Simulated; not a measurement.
# ZrO2 (Pca2_1): N_O, q = 0, part 2 of 2

Wanted: the geometry of N_O at charge 0 in ZrO2 (Pca2_1), and the states that it brings. We take a cell of 96 host atoms with 1 O taken out and 1 N put in.

Plane-wave PAW DFT, PBEsol; relaxation and single points of a defect supercell.

So far: Starting point; Relaxing the atoms, PBEsol.

### 3. Single point

Level of this step: plane-wave PAW DFT, PBEsol; single point of a neutral defect supercell on the structure relaxed with PBEsol; PAW set soft_1.

The relaxed structure is kept and the sampling changed to a 2×2×2 shifted mesh. This run also reports how far each state near the gap is spread, and the spin density at the nuclei.

The sampling is now a 2×2×2 shifted mesh.

Input file q0_M1.point/input.yaml:

```yaml
crystal:
  checkpoint: "../q0_M1.relax.run"
  host: checkpoint
basis:
  ecutwfc: 420
  xc_grid: 2
hamiltonian:
  xc: pbesol
  pseudopotentials: { kind: paw, paw: { folder: soft_1 }, xc_functional: pbe }
kpoints:
  mp_grid: { grid: [2, 2, 2], shift: [0.5, 0.5, 0.5] }
magnetization:
  spin_polarized: true
  initial_magnetization: 1
  spin_locking: { lock_magnetization: hard }
scf:
  occupations: { method: fermi_dirac, width: 0.01 }
  max_iter: 100
output:
  forces: true
  eigenvalues: true
  charged_corrections:
    epsilon: [5.41, 5.73, 5.43]
    static_epsilon: [22.67, 29.02, 27.41]
    defect_position: [0.548941, 0.534978, 0.554299]
  eigenstates: { localisation: true }
  populations: true
  efg: {}
  band_densities: [{ bands: [v1, v1] }, { bands: [c1, c1] }]
  write_density: true
  write_potential: true
  volumetric_format: npy
checkpoint:
  read: "../q0_M1.relax.run"
  write: "../q0_M1.point.run"
  compress: false
  write_wavefunctions: false
  write_every: 100000
```

Launch:

```sh
$ dft run input.yaml --threads 8 --pin off --max-ram 22609MiB --backend cpu --events-out ev --progress --plain --runs-dir out
```

Numbers of over 12 decimals in the logs are rounded to 6 here.

The program printed:

```text
[...]
crystal.checkpoint: the structure is that of <dir>, a `relax` run, at its step 7: its result, under pbesol at a charge of 0 e; 96 atoms read, 0 with a starting moment; crystal.structure_sha256 for this input is
Zr: output.efg is read without spin–orbit coupling, which moves field gradients at and beside such atoms by some per cent and up to a factor of two; PAW files take it under magnetization.noncollinear and magnetization.spin_orbit
[...]
Crystal: 96 atoms, lattice volume = 1076.888 Å³
Basis set: ecut = 420 eV, 21045 PW (Γ), exchange–correlation on 144×160×144 points (8 copies of the dense FFT grid, shifted against one another)
Bands: 480, of which v1, the nominal top of the filled ones, is band 384 counted from 1 (383 counted from 0)
Symmetry: 1 space group operations
[...]
k-points: 4 of 8 (time reversal used)
[...]
Stability of the state it starts from, as read at its close in the collinear treatment: not read negative (Ritz values of 1 − χ₀K, real part plus size of imaginary part, from 1.0 to 1.5, by its mixing steps under no symmetry); [...]
Starting moments: Σ|m| = 1 μB on 96 of 96 sites; this step starts from the density that it was given
[...]
iter 1 solved again at ethr=5.49e-8 eV; its pass at ethr=3.10e-3 eV (dr2=4.21e-4 eV) is discarded
[...]
SCF iter   6: F=-167998.941732 eV  HF=-167998.941732 eV  |F-HF|=5.82e-10  |Δ(HF+E_count)|=   6.02e-9  Δρ=4.78e-7 (↑4.63e-7 ↓4.78e-7)  dr2=6.95e-9  dr2_m=3.19e-10  M=1.000 μB ∫|m|=1.120 μB  ethr=1.30e-11  ⟨swp⟩=7.0  Hψ=19201  notcnv=0
SCF 1 converged in 6 iterations: F = -167998.941732 eV  dr2 = 6.95e-9
[...]
SCF converged after 6 iterations
[...]
Magnetization: 1.0000 μB (384.0000 up, 383.0000 down)
Absolute magnetization: 1.1221 μB (∫|ρ↑−ρ↓|, with the PAW one-centre terms)
[...]
Per-site moments (μB) at R_I (Å): [(0.000871703, 0.837741), (1.553267628965735e-8, 0.839695), (2.3045589498789007e-5, 0.838820), [... 93 left out ...]
Free energy (F): -167998.941732 eV
[...]
Internal energy: -167998.941732 eV  (E = F + TS)
E sigma→0 (E₀):  -167998.941732 eV
Fermi energy:    11.912471 (↑ 13.126803, ↓ 11.912471) eV
[...]
--- Forces (eV/Å), atoms counted from 1 ---
  atom   1  Zr     0.00278510     0.00954512     0.00193116
  atom   2  Zr    -0.00011468     0.00189858    -0.00411849
  [... 1 atom left out ...]
  atom   4  Zr    -0.00453309     0.00904631    -0.00624230
  [... 37 atoms left out ...]
  atom  42  O      0.01130007     0.00245301     0.00838490
  [... 5 atoms left out ...]
  atom  48  O      0.00123323    -0.00642279    -0.00205967
  [... 12 atoms left out ...]
  atom  61  O     -0.00125640    -0.00085407     0.01326926
  [... 15 atoms left out ...]
  atom  77  Zr    -0.00239205     0.00032396    -0.00435757
  [... 1 atom left out ...]
  atom  79  Zr    -0.00291043    -0.01057443     0.00373461
  [... 10 atoms left out ...]
  atom  90  O      0.00676276     0.01021180     0.01227465
  atom  91  O      0.00092535    -0.00119549    -0.00124430
  atom  92  O     -0.00212925     0.00056793    -0.00280095
  atom  93  N     -0.00007843    -0.00034957     0.00003666
  [... 3 atoms left out ...]
  max |Σ_I F_I| component: 3.63e-5 eV/Å
--- PAW observables at the nuclei: V_zz in 10²¹ V/m², potentials from the cell's mean, atoms counted from 1 ---
  [... 6 lines on atoms farther from the defect left out ...]
  atom   4  Zr V_zz =    +3.495398   η = 0.8728   by run symmetry: allowed
            electrostatic potential = -5926.703135 V   contact ρ = 507902.760748 e/Å³   contact ρ_s (e/Å³): all electrons -0.137396, valence -0.142093
  [... 74 lines on atoms farther from the defect left out ...]
  atom  42  O  V_zz =    -1.740359   η = 0.9423   by run symmetry: allowed
[...]
atom  48  O  V_zz =    +1.588276   η = 0.9156   by run symmetry: allowed
[...]
atom  61  O  V_zz =    +2.730214   η = 0.9412   by run symmetry: allowed
[...]
atom  77  Zr V_zz =    +6.298964   η = 0.8968   by run symmetry: allowed
[...]
atom  79  Zr V_zz =    +4.888935   η = 0.9240   by run symmetry: allowed
[...]
atom  90  O  V_zz =    -2.539582   η = 0.4992   by run symmetry: allowed
[...]
atom  91  O  V_zz =    +1.969104   η = 0.2629   by run symmetry: allowed
[...]
atom  92  O  V_zz =    +2.402771   η = 0.2675   by run symmetry: allowed
[...]
atom  93  N  V_zz =   +10.825155   η = 0.1869   by run symmetry: allowed
[...]
--- Band table (eV; the first three rows and the last of 8) ---
[...]
[... further k-points left out ...]
--- Löwdin populations: 96 sites ---
  site symbol       q [e]    m [muB]
     0     Zr     10.5765     0.0017
     1     Zr     10.5729    -0.0003
  [... 1 atom left out ...]
     3     Zr     10.6248    -0.0099
  [... 37 atoms left out ...]
    41      O      6.6536     0.0371
  [... 5 atoms left out ...]
    47      O      6.6615     0.0278
  [... 12 atoms left out ...]
    60      O      6.6507     0.0303
  [... 15 atoms left out ...]
    76     Zr     10.6232    -0.0131
  [... 1 atom left out ...]
    78     Zr     10.6402    -0.0038
  [... 10 atoms left out ...]
    89      O      6.6517     0.0665
    90      O      6.6578     0.0093
    91      O      6.6559     0.0254
    92      N      5.5784     0.7681
  [... 3 atoms left out ...]
  spilling = 0.004152 (of n_electrons = 767.000000)
--- Band densities, each state counted as filled ---
  window                                       electrons  max residual (eV)  cut levels
  bands: [v1, v1]                    1.000000 + 1.000000             2.6e-4           0
  bands: [c1, c1]                    1.000000 + 1.000000             1.4e-4           0
```

It took 4.7 min on 8 threads of Arm Neoverse V2, shared host; peak memory 15 GiB; 34 min of CPU time.

Under PBEsol at a 2×2×2 shifted mesh the largest force component on this structure is 0.02 eV/Å.

From eigenstates.tsv, first k-point; energies on the run's zero. The participation number counts the atoms that a state is spread over, of 96; bands count from 0.

| spin | band | energy (eV) | occupation | participation | largest share on | share |
| --- | --- | --- | --- | --- | --- | --- |
| down | 377 | 10.859 | 1.00 | 29.4 | O12 | 0.07 |
| down | 378 | 10.881 | 1.00 | 32.4 | O69 | 0.09 |
| down | 379 | 10.945 | 1.00 | 34.6 | O18 | 0.07 |
| down | 380 | 10.997 | 1.00 | 31.6 | O22 | 0.06 |
| down | 381 | 11.244 | 1.00 | 5.0 | N93 | 0.42 |
| down | 382 | 11.383 | 1.00 | 4.7 | N93 | 0.44 |
| down | 383 | 12.449 | 0.00 | 2.8 | N93 | 0.59 |
| down | 384 | 15.055 | 0.00 | 57.1 | Zr78 | 0.04 |
| down | 385 | 15.081 | 0.00 | 58.9 | Zr1 | 0.04 |
| down | 386 | 15.129 | 0.00 | 58.0 | Zr3 | 0.03 |
| down | 387 | 15.163 | 0.00 | 60.2 | Zr31 | 0.03 |
| up | 378 | 10.873 | 1.00 | 24.9 | O69 | 0.11 |
| up | 379 | 10.915 | 1.00 | 40.9 | N93 | 0.05 |
| up | 380 | 10.980 | 1.00 | 28.8 | O22 | 0.07 |
| up | 381 | 11.035 | 1.00 | 9.7 | N93 | 0.29 |
| up | 382 | 11.127 | 1.00 | 7.0 | N93 | 0.35 |
| up | 383 | 11.220 | 1.00 | 5.5 | N93 | 0.39 |
| up | 384 | 15.054 | 0.00 | 57.5 | Zr78 | 0.04 |
| up | 385 | 15.078 | 0.00 | 60.0 | Zr1 | 0.03 |
| up | 386 | 15.128 | 0.00 | 58.0 | Zr75 | 0.03 |
| up | 387 | 15.156 | 0.00 | 61.4 | Zr31 | 0.03 |
| up | 388 | 15.216 | 0.00 | 63.1 | Zr76 | 0.03 |

Under PBEsol at the first k-point of a 2×2×2 shifted mesh, the highest filled state is spin down, spread over 5 of 96 atoms, and the lowest empty one, 1.07 eV above it, is spin down, spread over 3 of 96 atoms.

Valence electrons by atom (Löwdin), nearest atoms first, with the excess over far atoms of the same element, which can also hold differences between inequivalent host sites (the log counts sites from 0):

| atom | distance from the centre (Å) | electrons | excess |
| --- | --- | --- | --- |
| N93 | 0.02 | 5.578 | - |
| Zr79 | 2.11 | 10.640 | 0.064 |
| Zr77 | 2.18 | 10.623 | 0.047 |
| Zr4 | 2.18 | 10.625 | 0.049 |
| O91 | 2.57 | 6.658 | -0.004 |
| O90 | 2.68 | 6.652 | -0.010 |
| O42 | 2.74 | 6.654 | -0.008 |
| O48 | 2.78 | 6.661 | -0.001 |

The largest moments in the atoms' spheres: N93 0.58, O90 0.06, O42 0.03, O61 0.03, O48 0.03, O92 0.02 μB.

Contact couplings A = (2/3) μ0 ge μB gN μN ρs / (2S h), for each element's most abundant magnetic isotope:

| atom | isotope | distance from the centre (Å) | contact spin density (e/Å³) | A (MHz) |
| --- | --- | --- | --- | --- |
| O90 | 17O | 2.68 | 0.131 | -11.8 |
| N93 | 14N | 0.02 | 0.234 | 11.2 |
| Zr79 | 91Zr | 2.11 | -0.169 | 10.4 |
| Zr4 | 91Zr | 2.18 | -0.137 | 8.5 |
| O61 | 17O | 2.82 | 0.0864 | -7.8 |
| Zr77 | 91Zr | 2.18 | -0.109 | 6.7 |
| O92 | 17O | 2.82 | 0.0703 | -6.3 |
| O48 | 17O | 2.78 | 0.0698 | -6.3 |
| Zr31 | 91Zr | 4.75 | 0.0842 | -5.2 |
| O42 | 17O | 2.74 | 0.0482 | -4.3 |

Spin density in the bc plane at fractional x = 0.549, through the centre, with atoms of Zr and O and N within 0.45 Å of it.

Ten even steps from '_' (-0.01 e/Å³) to '@' (0.29 e/Å³), each cell a mean:
```
________________________________________________________________
________________________________________________________________
________________________________________________________________
________________________________________________________________
________________________________________________________________
________________________________________________________________
________________________________________________________________
________________________________________________________________
__________________________________....__________________________
________________________________::**==..________________________
______________________________..==@@--__________________________
______________________________..==--..__________________________
________________________________..______________________________
________________________________________________________________
________________________________________________________________
________________________________________________________________
________________________________________________________________
________________________________________________________________
________________________________________________________________
________________________________________________________________
________________________________________________________________
________________________________________________________________
________________________________________________________________
________________________________________________________________
```
Columns run along b (11.4 Å), rows up along c (10.1 Å). Atoms in or near the plane, at fractional coordinates: Zr at (0.87, 0.37), Zr at (0.37, 0.12), O at (0.97, 0.06), O at (0.54, 0.06), O at (0.23, 0.00), Zr at (0.87, 0.87), Zr at (0.36, 0.63), O at (0.96, 0.56), N at (0.53, 0.55), O at (0.23, 0.50).

Electrostatic potential energy in the bc plane at fractional x = 0.549, through the centre, with atoms of Zr and O and N within 0.45 Å of it. With pseudopotentials it is smooth inside the atoms' cores, unlike the true potential.

Values in eV, 13 rows by 16 columns, each cell a mean:
```
 15  16  12  -7   7  14  15  15  11   7  10   7   1  -6 -14   5
 15  16  13  12  14  16  17  16   8  -5   4  14   7 -31 -40  -9
 16  16  12  -2  12  15  15  16  13   7  11  11   8  -6 -15   6
 15  14  11  -7   7  -5  -3  12  16  14  12   7   8  14  13  15
 11   9  13  14  -3 -39 -37   3  10  12   8   6  13  16  17  13
 -6  12  12   3   1 -27 -23   1 -31  -7  10   7   9  16  14 -16
 10  16   8 -21   1  10  11  13  -4   6  13   1  -8   8   6   2
 15  16  13   8  13  16  16  16  10   1   7  13   8 -23 -34  -3
 15  16  14  10  14  16  16  16  10  -1   6  13   9 -24 -35  -4
 16  16  10 -14   8  11  11  15  15  12  13   7   5   8   4  12
 13  11  13   8   5 -24 -26   5  15  14  10   8  12  16  16  16
  3   9  13  14   0 -38 -39  -4 -10   3   7   6  13  16  16  -1
 -2  14  10 -16   0  -4  -5   6 -23  -4  12   1  -3  14  12 -13
```
Columns run along b (11.4 Å; values clipped at the 3rd and 97th percentile), rows up along c (10.1 Å). Atoms in or near the plane, at fractional coordinates: Zr at (0.87, 0.37), Zr at (0.37, 0.12), O at (0.97, 0.06), O at (0.54, 0.06), O at (0.23, 0.00), Zr at (0.87, 0.87), Zr at (0.36, 0.63), O at (0.96, 0.56), N at (0.53, 0.55), O at (0.23, 0.50).

Valence density in the bc plane at fractional x = 0.549, through the centre, with atoms of Zr and O and N within 0.45 Å of it. It is the smooth field of the valence electrons, not physical close to the nuclei.

Ten even steps from '0' (0.0 e/Å³) to '9' (7.6 e/Å³), each cell a mean:
```
00000134200000000000000221000000
00000001000000000000000000123210
00000000000000000000000000145410
00000000000000000000000000144310
00000011000000000000000000012100
00000133100000000000000110000000
00000122100000000000000110000000
00000000002431000000000000000000
00000000014553100000000000000000
21000000013553112320000000000023
41000012101221014431000110000036
20000156200000012320000231000013
00000144200000000000000121000000
00000011000000000000000000123200
00000000000000000000000000145410
00000000000000000000000000145410
00000011000000000000000000011100
00000133100000000000000110000000
00000122100000000000000110000000
00000000002332000000000000000000
00000000014554100100000000000000
21000000013553113530000000000013
41000012101221026951000110000036
20000156300000013420001231000013
```
Columns run along b (11.4 Å), rows up along c (10.1 Å). Atoms in or near the plane, at fractional coordinates: Zr at (0.87, 0.37), Zr at (0.37, 0.12), O at (0.97, 0.06), O at (0.54, 0.06), O at (0.23, 0.00), Zr at (0.87, 0.87), Zr at (0.36, 0.63), O at (0.96, 0.56), N at (0.53, 0.55), O at (0.23, 0.50).

### 4. Summary of results

* charge: 0
* total moment: 1.00 μB, locked in the input
* energy gained in the first finished relaxation of this state as set up: 2.06 eV, from the randomly displaced start
* largest displacement from the ideal sites: 0.07 Å
* neighbours of N93: Zr 2.10, Zr 2.18, Zr 2.19, O 2.58, O 2.66, O 2.74 Å
* move of N93 off its site: 0.02 Å
* highest filled state at the first k-point: spin down, spread over 5 of 96 atoms
* lowest empty state at the first k-point: 1.07 eV above it, spin down, spread over 3 of 96 atoms
* largest moment in an atom's sphere: 0.58 μB on N93
* largest contact hyperfine coupling: -11.8 MHz (17O, O90)

In words: At charge 0 the cell relaxes by 2.06 eV from its start (a figure that depends in part on that start) in its first finished relaxation; after the last one (PBEsol) atoms stand up to 0.07 Å from the ideal sites; at the first k-point the highest filled state is spread over 5 of 96 atoms and the lowest empty one lies 1.07 eV above it. place-levels (PBEsol) holds charge 0 at 1 μB, and puts (0/−1) at 1.03 eV above the valence top, with a gap of 3.86 eV. The energy fell by 2.064 eV from the randomly displaced start; against the sites as typed, Zr79 ends farthest off, by 0.07 Å, once the mean shift is taken out. Keep in mind: PBEsol makes the gap too small and tends to spread out bound carriers.

[Logs are printed without paths, hosts, clocks, repeated set-up lines and the standing remarks that a program may print on its own settings, such as how far it seeks lower states.]

[Hosts, paths, dates, database ids (printed as entryN), source tags and the programs' standing remarks are cut or masked in the printed files.]

[A defect's name tells the site on which it was built; relaxed atoms can leave that site.]

[For some hosts the program warned that the k-mesh of the response run may be too coarse for force constants and the static dielectric constant; such warnings are not shown here.]
